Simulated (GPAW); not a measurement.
# Calculated records

```xyz
3
Lattice="4.130 0.000 0.000 -2.065 3.577 0.000 0.000 0.000 18.395" Properties=species:S:1:pos:R:3 subject="Bands by layer and vacuum level of monolayer T-GeI2" method="DFT, PBEsol, PAW datasets of GPAW, plane waves, scalar-relativistic" program="GPAW 26.7.0" settings_of_one_run="cutoff 420 eV, 6×6×1 k-mesh, Fermi-Dirac occupations, smearing width 0.02 eV, gpaw pw, DOS method Gaussian, spectral half width 0.2 eV, supercell matrix ([1, 0, 0], [0, 1, 0], [0, 0, 1]), primitive lattice ([4.13, 0.0, 0.0], [-2.065, 3.576685, 0.0], [0.0, 0.0, 18.395]) Å, weights of the smooth orbitals' Fourier coefficients, renormalised" cost="3 runs, 73 s in all on 4 MPI ranks of Intel Xeon Platinum 8259CL at 2.50GHz (Skylake/Cascade Lake), shared host (the runs of this entry)" notes="Spin–orbit coupling is left out, which matters for the heavy atoms here. The affinity uses the Kohn–Sham gap, which is too small, so the true affinity is lower and the true ionisation potential usually higher." ionisation_potential="5.63 eV" electron_affinity_kohn_sham="3.53 eV"
I     0.000    2.384   10.964
Ge    0.000    0.000    9.197
I     2.065    1.192    7.431
```

[Logs are printed without paths, hosts, clocks, repeated set-up lines and the standing remarks that a program may print on its own settings, such as how far it seeks lower states.]

[Hosts, paths, dates, database ids (printed as entryN), source tags and the programs' standing remarks are cut or masked in the printed files.]

[Maps of the electrostatic potential energy from the unnamed code leave out the sawtooth potential of an applied field or a dipole correction, so their vacuum need not be flat; work functions include it.]
